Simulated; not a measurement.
## NaGaSi2O6 (C2/c): the host for defect calculations

Before any defect goes in: NaGaSi2O6 (C2/c) at rest, and how it screens a charge.

Program: an electronic-structure code. Level of theory: plane-wave PAW DFT, PBEsol; relaxation of the host's cell and atoms; PAW set soft_1, in the first sound run; inputs show where later runs differ. Results are calculated unless marked as measured.

This is a report of a sequence of runs, with most program output left out.

## 1. The structure

The structure is monoclinic, space group C2/c (No. 15). Conventional cell: a = 9.720 Å, b = 8.825 Å, c = 5.344 Å, α = 90.00°, β = 107.95°, γ = 90.00°. Nearest to Na lie 8 O at 2.41 to 2.84 Å. Nearest to Ga lie 6 O at 1.94 to 2.12 Å. Si has 4 O at 1.61 to 1.66 Å nearest. Nearest to O lie 2 Si at 1.65 to 1.66 Å and 2 Na at 2.45 to 2.84 Å. Nearest to O lie 1 Si at 1.61 Å and 1 Ga at 1.94 Å and 1 Na at 2.42 Å. Nearest to O lie 1 Si at 1.66 Å and 2 Ga at 2.01 to 2.12 Å and 1 Na at 2.41 Å. Farther neighbours and most contacts between anions are not listed.

## 2. Host cell relaxation

Lattice and positions are set free, within the symmetry that the program keeps.

cell/input.yaml

```yaml
crystal:
  lattice:
    - [4.85981, -4.412319, 0.0]
    - [4.85981, 4.412319, 0.0]
    - [-1.647039, 0.0, 5.084086]
  atoms:
    - { symbol: Na, position: [0.299089, 0.700911, 0.25] }
    - { symbol: Na, position: [0.700911, 0.299089, 0.75] }
    - { symbol: Ga, position: [0.900036, 0.099964, 0.25] }
    - { symbol: Ga, position: [0.099964, 0.900036, 0.75] }
    - { symbol: Si, position: [0.199896, 0.381316, 0.730776] }
    - { symbol: Si, position: [0.800104, 0.618684, 0.269224] }
    - { symbol: Si, position: [0.618684, 0.800104, 0.769224] }
    - { symbol: Si, position: [0.381316, 0.199896, 0.230776] }
    - { symbol: O, position: [0.640058, 0.657106, 0.99227] }
    - { symbol: O, position: [0.342894, 0.359942, 0.50773] }
    - { symbol: O, position: [0.359942, 0.342894, 0.00773] }
    - { symbol: O, position: [0.657106, 0.640058, 0.49227] }
    - { symbol: O, position: [0.383526, 0.89828, 0.698428] }
    - { symbol: O, position: [0.10172, 0.616474, 0.801572] }
    - { symbol: O, position: [0.616474, 0.10172, 0.301572] }
    - { symbol: O, position: [0.89828, 0.383526, 0.198428] }
    - { symbol: O, position: [0.966389, 0.809605, 0.367119] }
    - { symbol: O, position: [0.190395, 0.033611, 0.132881] }
    - { symbol: O, position: [0.033611, 0.190395, 0.632881] }
    - { symbol: O, position: [0.809605, 0.966389, 0.867119] }
basis:
  ecutwfc: 420
  xc_grid: 2
hamiltonian:
  xc: pbesol
  pseudopotentials: { kind: paw, paw: { folder: soft_1 }, xc_functional: pbe }
kpoints:
  mp_grid: { grid: [5, 5, 6] }
scf:
  occupations: { method: fixed }
  max_iter: 100
relax:
  f_tol: 0.005
  max_steps: 60
  cell: {}
output:
  forces: true
  stress: true
checkpoint:
  write: "../cell.run"
  compress: false
  write_wavefunctions: false
  write_every: 100000
```

The run is started by

```sh
$ dft run input.yaml --threads 4 --pin off --max-ram 15073MiB --backend cpu --events-out ev --progress --plain --runs-dir out
```

Run time: 2.5 min. Hardware: 4 threads of Arm Neoverse V1, shared host; peak memory 1.1 GiB; 9.7 min of CPU time.

Step by step:

```
step  energy less that of the first step (eV)  largest force component (eV/Å)  pressure (GPa)  volume (Å³)
   1                                   0.0000                          0.0953           -4.43       218.04
   2                                  -0.0865                          0.0549           -1.95       214.04
   3                                  -0.1107                          0.0393            0.12       211.12
   4                                  -0.1111                          0.0215            0.07       211.17
   5                                  -0.1114                          0.0127            0.02       211.16
   6                                  -0.1116                          0.0054            0.00       211.11
   7                                  -0.1117                          0.0040            0.00       211.09
   8                                  -0.0961                          0.0040           -0.13       211.09
   9                                  -0.0969                          0.0051           -0.01       210.84
  10                                  -0.0970                          0.0031            0.01       210.81
 11*                                  -0.0963                          0.0031            0.01       210.81
```

Relaxation steps marked * repeat the geometry before them on a plane-wave basis chosen anew for their cell, so energy and pressure can jump there. The log counts 2 steps on a newly chosen plane-wave basis, not all of them marked here; energy and pressure can jump at such steps.

Forces are held to the 4 operations that the run works with; a distortion that breaks them can't arise in this run.

```
     cell as run  before   after  change
           a (Å)   6.564   6.483  -1.2 %
           b (Å)   6.564   6.483  -1.2 %
           c (Å)   5.344   5.289  -1.0 %
           α (°)  103.19  103.02  -0.2 %
           β (°)  103.19  103.02  -0.2 %
           γ (°)   84.47   84.49  +0.0 %
volume (Å³/atom)   10.90   10.54  -3.3 %
```

The atoms that moved most (Å, as changes of fractional coordinates times the final cell):

```csv
atom,dx,dy,dz,length
O15,-0.009,-0.023,0.004,0.025
O14,-0.009,0.023,0.004,0.025
O16,0.009,-0.023,-0.004,0.025
O13,0.009,0.023,-0.004,0.025
O12,-0.019,-0.013,0.007,0.024
O11,0.019,-0.013,-0.007,0.024
O10,0.019,0.013,-0.007,0.024
O9,-0.019,0.013,0.007,0.024
```

This step gave:

| Item | Value |
| --- | --- |
| pressure | 0.005295 GPa |

The relaxation ends with a largest force component of 0.0031 eV/Å and a pressure of 0.01 GPa.

## 3. Dielectric tensors of the host

The response to a uniform electric field gives the electronic dielectric tensor.

This step: plane-wave PAW DFPT, PBEsol; dielectric tensors, Born charges and zone-centre modes of the host; PAW set soft_1.

eps/input.yaml

```yaml
crystal:
  lattice:
    - [4.7994392925, -4.358968134, 0.0080731487]
    - [4.7994392925, 4.358968134, 0.0080731487]
    - [-1.6181330362, 0.0, 5.0356413106]
  atoms:
    - { symbol: Na, position: [0.3001833713, 0.6998166287, 0.25] }
    - { symbol: Na, position: [0.6998166287, 0.3001833713, 0.75] }
    - { symbol: Ga, position: [0.9021128386, 0.0978871614, 0.25] }
    - { symbol: Ga, position: [0.0978871614, 0.9021128386, 0.75] }
    - { symbol: Si, position: [0.1991791802, 0.3822888168, 0.7304271986] }
    - { symbol: Si, position: [0.8008208198, 0.6177111832, 0.2695728014] }
    - { symbol: Si, position: [0.6177111832, 0.8008208198, 0.7695728014] }
    - { symbol: Si, position: [0.3822888168, 0.1991791802, 0.2304271986] }
    - { symbol: O, position: [0.6368127716, 0.6568295987, 0.9936656717] }
    - { symbol: O, position: [0.3431704013, 0.3631872284, 0.5063343283] }
    - { symbol: O, position: [0.3631872284, 0.3431704013, 0.0063343283] }
    - { symbol: O, position: [0.6568295987, 0.6368127716, 0.4936656717] }
    - { symbol: O, position: [0.3817026506, 0.9016666629, 0.6975623884] }
    - { symbol: O, position: [0.0983333371, 0.6182973494, 0.8024376116] }
    - { symbol: O, position: [0.6182973494, 0.0983333371, 0.3024376116] }
    - { symbol: O, position: [0.9016666629, 0.3817026506, 0.1975623884] }
    - { symbol: O, position: [0.9674506137, 0.8101023123, 0.3664139532] }
    - { symbol: O, position: [0.1898976877, 0.0325493863, 0.1335860468] }
    - { symbol: O, position: [0.0325493863, 0.1898976877, 0.6335860468] }
    - { symbol: O, position: [0.8101023123, 0.9674506137, 0.8664139532] }
basis:
  ecutwfc: 420
hamiltonian:
  xc: pbesol
  pseudopotentials: { kind: paw, paw: { folder: soft_1 }, xc_functional: pbe }
kpoints:
  mp_grid: { grid: [4, 4, 5] }
scf:
  occupations: { method: fixed }
  max_iter: 100
phonons:
  method: dfpt
  dielectric: true
  rigid_motions: translations
```

It took 15 min on 4 threads; peak memory 3.3 GiB; 59 min of CPU time.

Electronic dielectric tensor:

```
3.09 0.00 0.01
0.00 3.09 0.00
0.01 0.00 3.12
```

Static dielectric tensor:

```
 8.29  0.00 -0.27
 0.00  7.97  0.00
-0.27  0.00  8.09
```

The principal values of the electronic dielectric tensor are 3.09, 3.09 and 3.12. The principal values of the static dielectric tensor are 7.91, 7.97 and 8.47.

## 4. Primitive cell on a dense mesh

A dense mesh gives the host's converged energy, against which the supercell's sampling is tested.

This step: plane-wave PAW DFT, PBEsol; single point of the host's primitive cell on a dense mesh; PAW set soft_1.

dense/input.yaml, as its differences from eps/input.yaml of step 3:

```diff
@@ -28,2 +28,3 @@
   ecutwfc: 420
+  xc_grid: 2
 hamiltonian:
@@ -32,9 +33,5 @@
 kpoints:
-  mp_grid: { grid: [4, 4, 5] }
+  mp_grid: { grid: [5, 5, 6] }
 scf:
-  occupations: { method: fixed }
-  max_iter: 100
-phonons:
-  method: dfpt
-  dielectric: true
-  rigid_motions: translations
+  occupations: { method: fermi_dirac, width: 0.01 }
+  max_iter: 80
```

Run time: 18 s. Hardware: 4 threads; peak memory 1.1 GiB.

## 5. Self-consistent run

This step: plane-wave PAW DFT, PBEsol; single point of the defect-free supercell, a test of its k-points; PAW set soft_1.

System of this step: NaGaSi2O6 (C2/c). It takes space group C2/c (No. 15, monoclinic). Conventional cell: a = 9.599 Å, b = 8.718 Å, c = 5.289 Å, α = 90.00°, β = 107.72°, γ = 90.00°. Nearest to Na lie 8 O at 2.38 to 2.78 Å. Ga has 6 O at 1.92 to 2.07 Å nearest. Nearest to Si lie 4 O at 1.60 to 1.66 Å. O has 2 Si at 1.64 to 1.66 Å and 2 Na at 2.43 to 2.78 Å nearest. Nearest to O lie 1 Si at 1.60 Å and 1 Ga at 1.92 Å and 1 Na at 2.40 Å. Nearest to O lie 1 Si at 1.65 Å and 2 Ga at 1.99 to 2.07 Å and 1 Na at 2.38 Å. Farther neighbours and most contacts between anions are not listed.

pristine.sampling/input.yaml

```yaml
crystal:
  lattice:
    - [4.7994392925, -4.358968134, 0.0080731487]
    - [4.7994392925, 4.358968134, 0.0080731487]
    - [-3.2362660724, 0.0, 10.0712826212]
  atoms:
    - { symbol: Na, position: [0.3001833713, 0.6998166287, 0.125] }
    - { symbol: Na, position: [0.6998166287, 0.3001833713, 0.375] }
    - { symbol: Ga, position: [0.9021128386, 0.0978871614, 0.125] }
    - { symbol: Ga, position: [0.0978871614, 0.9021128386, 0.375] }
    - { symbol: Si, position: [0.1991791802, 0.3822888168, 0.3652135993] }
    - { symbol: Si, position: [0.8008208198, 0.6177111832, 0.1347864007] }
    - { symbol: Si, position: [0.6177111832, 0.8008208198, 0.3847864007] }
    - { symbol: Si, position: [0.3822888168, 0.1991791802, 0.1152135993] }
[... 28 atom lines left out ...]
    - { symbol: O, position: [0.9674506137, 0.8101023123, 0.6832069766] }
    - { symbol: O, position: [0.1898976877, 0.0325493863, 0.5667930234] }
    - { symbol: O, position: [0.0325493863, 0.1898976877, 0.8167930234] }
    - { symbol: O, position: [0.8101023123, 0.9674506137, 0.9332069766] }
basis:
  ecutwfc: 420
  xc_grid: 2
hamiltonian:
  xc: pbesol
  pseudopotentials: { kind: paw, paw: { folder: soft_1 }, xc_functional: pbe }
kpoints:
  mp_grid: { grid: [1, 1, 1] }
scf:
  occupations: { method: fermi_dirac, width: 0.01 }
  max_iter: 80
```

Run time: 2.1 s. Hardware: 4 threads; peak memory 0.55 GiB; 7.2 s of CPU time.

This step gave:

```
energy over dense mesh : 0.008347 eV/atom
```

## 6. Defect free supercell relaxed from its symmetric sites

This cell, the one that will hold the defects, is built from the relaxed host. Its coarser k-points can move the atoms a little, so it is relaxed from the symmetric sites, as the reference for the test of stability.

This step: plane-wave PAW DFT, PBEsol; relaxation of the defect-free supercell from its symmetric sites; PAW set soft_1.

pristine.symmetric/input.yaml, as its differences from pristine.sampling/input.yaml of step 5:

```diff
@@ -57 +57,12 @@
   max_iter: 80
+output:
+  forces: true
+relax:
+  f_tol: 0.01
+  max_steps: 60
+  escape_saddle: false
+checkpoint:
+  write: "../pristine.symmetric.run"
+  compress: false
+  write_wavefunctions: false
+  write_every: 100000
```

Elapsed: 9.4 s, on 4 threads; peak memory 0.56 GiB.

Relaxation path:

```csv
step,energy less that of the first step (eV),largest force component (eV/Å)
1,0.0000,0.0964
2,-0.0126,0.0536
3,-0.0185,0.0265
4,-0.0189,0.0151
5,-0.0193,0.0147
6,-0.0194,0.0093
```

The run keeps the 8 symmetry operations that it works with, so distortions that break them were not tested.

The atoms that moved most (Å):

| atom | dx | dy | dz | length |
| --- | --- | --- | --- | --- |
| O31 | 0.001 | -0.011 | -0.030 | 0.032 |
| O30 | 0.001 | 0.011 | -0.030 | 0.032 |
| O29 | -0.001 | 0.011 | 0.030 | 0.032 |
| O32 | -0.001 | -0.011 | 0.030 | 0.032 |
| O9 | -0.001 | 0.011 | 0.030 | 0.032 |
| O11 | 0.001 | -0.011 | -0.030 | 0.032 |
| O12 | -0.001 | -0.011 | 0.030 | 0.032 |
| O10 | 0.001 | 0.011 | -0.030 | 0.032 |

Final coordinates:

```xyz
40
Lattice="4.7994 -4.3590 0.0081 4.7994 4.3590 0.0081 -3.2363 0.0000 10.0713" Properties=species:S:1:pos:R:3 pbc="T T T"
Na    4.3949    1.7361    1.2670
Na    3.5858   -1.7361    3.7848
Ga    4.3949   -3.5045    1.2670
Ga    3.5858    3.5045    3.7848
Si    1.6130    0.7986    3.6609
Si    6.3677   -0.7986    1.3909
Si    5.5587    0.7986    3.9087
Si    2.4221   -0.7986    1.1431
O     4.6000    0.0983    5.0446
O     2.5717    0.0983    2.5250
O     3.3808   -0.0983    0.0072
O     5.4090   -0.0983    2.5268
O     5.0199    2.2593    3.5312
O     2.1518    2.2593    4.0385
O     2.9608   -2.2593    1.5206
O     5.8290   -2.2593    1.0133
O     7.9382   -0.6791    1.8709
O     0.8516   -0.6791    0.6631
O     0.0426    0.6791    3.1809
O     7.1291    0.6791    4.3887
Na    2.7768    1.7361    6.3026
Na    1.9677   -1.7361    8.8204
Ga    2.7768   -3.5045    6.3026
Ga    1.9677    3.5045    8.8204
Si   -0.0051    0.7986    8.6966
Si    4.7496   -0.7986    6.4265
Si    3.9405    0.7986    8.9443
Si    0.8039   -0.7986    6.1787
O     2.9818    0.0983   10.0802
O     0.9536    0.0983    7.5607
O     1.7626   -0.0983    5.0428
O     3.7909   -0.0983    7.5624
O     3.4018    2.2593    8.5668
O     0.5336    2.2593    9.0741
O     1.3427   -2.2593    6.5563
O     4.2108   -2.2593    6.0490
O     6.3200   -0.6791    6.9065
O    -0.7665   -0.6791    5.6987
O    -1.5756    0.6791    8.2165
O     5.5110    0.6791    9.4244
```

The relaxation ends 0.5 meV an atom lower, with a largest force component of 0.0093 eV/Å.

## 7. Defect free supercell relaxed from displaced atoms

This step: plane-wave PAW DFT, PBEsol; relaxation of the defect-free supercell from random displacements, a test of the host's stability; PAW set soft_1.

pristine.rattled/input.yaml, as its differences from pristine.symmetric/input.yaml of step 6:

```diff
@@ -61,6 +61,6 @@
   f_tol: 0.01
-  max_steps: 60
-  escape_saddle: false
+  max_steps: 120
+  random_displacement: { amplitude: 0.08, seed: 9139 }
 checkpoint:
-  write: "../pristine.symmetric.run"
+  write: "../pristine.rattled.run"
   compress: false
```

Wall time 10 s (4 threads); peak memory 0.57 GiB; 37 s of CPU time.

The steps of the relaxation:

```
step  energy less that of the first step (eV)  largest force component (eV/Å)
   1                                   0.0000                          5.7913
   2                                  -1.7998                          3.3671
   3                                  -2.9834                          0.2383
   4                                  -3.0001                          0.0349
   5                                  -3.0015                          0.0154
   6                                  -3.0015                          0.0013
```

The atoms that moved most (Å, from the sites as typed, ahead of the random displacement, the mean shift of all atoms taken out):

| atom | dx | dy | dz | length |
| --- | --- | --- | --- | --- |
| O30 | 0.001 | 0.011 | -0.030 | 0.032 |
| O10 | 0.001 | 0.011 | -0.030 | 0.032 |
| O31 | 0.001 | -0.011 | -0.030 | 0.032 |
| O11 | 0.001 | -0.011 | -0.030 | 0.032 |
| O32 | -0.001 | -0.011 | 0.030 | 0.032 |
| O9 | -0.001 | 0.011 | 0.030 | 0.032 |
| O12 | -0.001 | -0.011 | 0.030 | 0.032 |
| O29 | -0.001 | 0.011 | 0.030 | 0.032 |

The relaxed structure:

```xyz
40
Lattice="4.7994 -4.3590 0.0081 4.7994 4.3590 0.0081 -3.2363 0.0000 10.0713" Properties=species:S:1:pos:R:3 pbc="T T T"
Na    4.3951    1.7312    1.2671
Na    3.5860   -1.7417    3.7849
Ga    4.3951   -3.5103    1.2671
Ga    3.5860    3.4997    3.7849
Si    1.6130    0.7933    3.6612
Si    6.3680   -0.8039    1.3908
Si    5.5590    0.7933    3.9087
Si    2.4221   -0.8039    1.1434
O     4.6002    0.0931    5.0447
O     2.5718    0.0932    2.5251
O     3.3809   -0.1037    0.0073
O     5.4093   -0.1037    2.5269
O     5.0199    2.2541    3.5315
O     2.1520    2.2542    4.0384
O     2.9611   -2.2647    1.5206
O     5.8290   -2.2647    1.0136
O     7.9383   -0.6845    1.8709
O     0.8519   -0.6845    0.6633
O     0.0428    0.6739    3.1811
O     7.1292    0.6739    4.3888
Na    2.7769    1.7312    6.3028
Na    1.9678   -1.7418    8.8205
Ga    2.7769   -3.5102    6.3027
Ga    1.9679    3.4996    8.8206
Si   -0.0051    0.7933    8.6969
Si    4.7499   -0.8039    6.4265
Si    3.9408    0.7933    8.9443
Si    0.8039   -0.8039    6.1790
O     2.9821    0.0930   10.0803
O     0.9537    0.0932    7.5608
O     1.7628   -0.1037    5.0430
O     3.7911   -0.1037    7.5625
O     3.4018    2.2541    8.5671
O     0.5339    2.2541    9.0741
O     1.3429   -2.2647    6.5562
O     4.2109   -2.2647    6.0492
O     6.3202   -0.6845    6.9066
O    -0.7663   -0.6845    5.6989
O    -1.5754    0.6739    8.2167
O     5.5111    0.6739    9.4244
```

The relaxation ends 75 meV an atom lower than the displaced start, with a largest force component of 0.0013 eV/Å.

## 8. Results

```json
{
 "primitive cell vectors, lengths": "6.483, 6.483, 5.289 Å",
 "electronic dielectric constant": "principal values (3.09, 3.09, 3.12)",
 "static dielectric constant": "principal values (7.91, 7.97, 8.47)",
 "gap on the k-mesh of the response run (PBEsol)": "4.40 eV",
 "supercell relaxed in its symmetry less the displaced and relaxed one": "0.000 eV",
 "energy an atom at the zone centre alone less that on the dense mesh": "0.008 eV"
}
```

What this shows: Step 6: First to last step the energy falls by 0.019 eV; the largest move, 0.032 Å, is that of O31 and 7 other atoms alike. Step 7: The energy fell by 3.002 eV from the randomly displaced start; against the sites as typed, O30 ends farthest off, by 0.03 Å, once the mean shift is taken out. The displaced cell ends within 0.01 eV of the symmetric one relaxed in its symmetry, so no lower structure shows in this supercell. The k-mesh can miss the band edges, so this gap is an upper bound at this level. All at zero temperature.

[Logs are printed without paths, hosts, clocks, repeated set-up lines and the standing remarks that a program may print on its own settings, such as how far it seeks lower states.]

[Hosts, paths, dates, database ids (printed as entryN), source tags and the programs' standing remarks are cut or masked in the printed files.]

[Runs of the host that timed out are not shown.]

[For some hosts the program warned that the k-mesh of the response run may be too coarse for force constants and the static dielectric constant; such warnings are not always shown.]
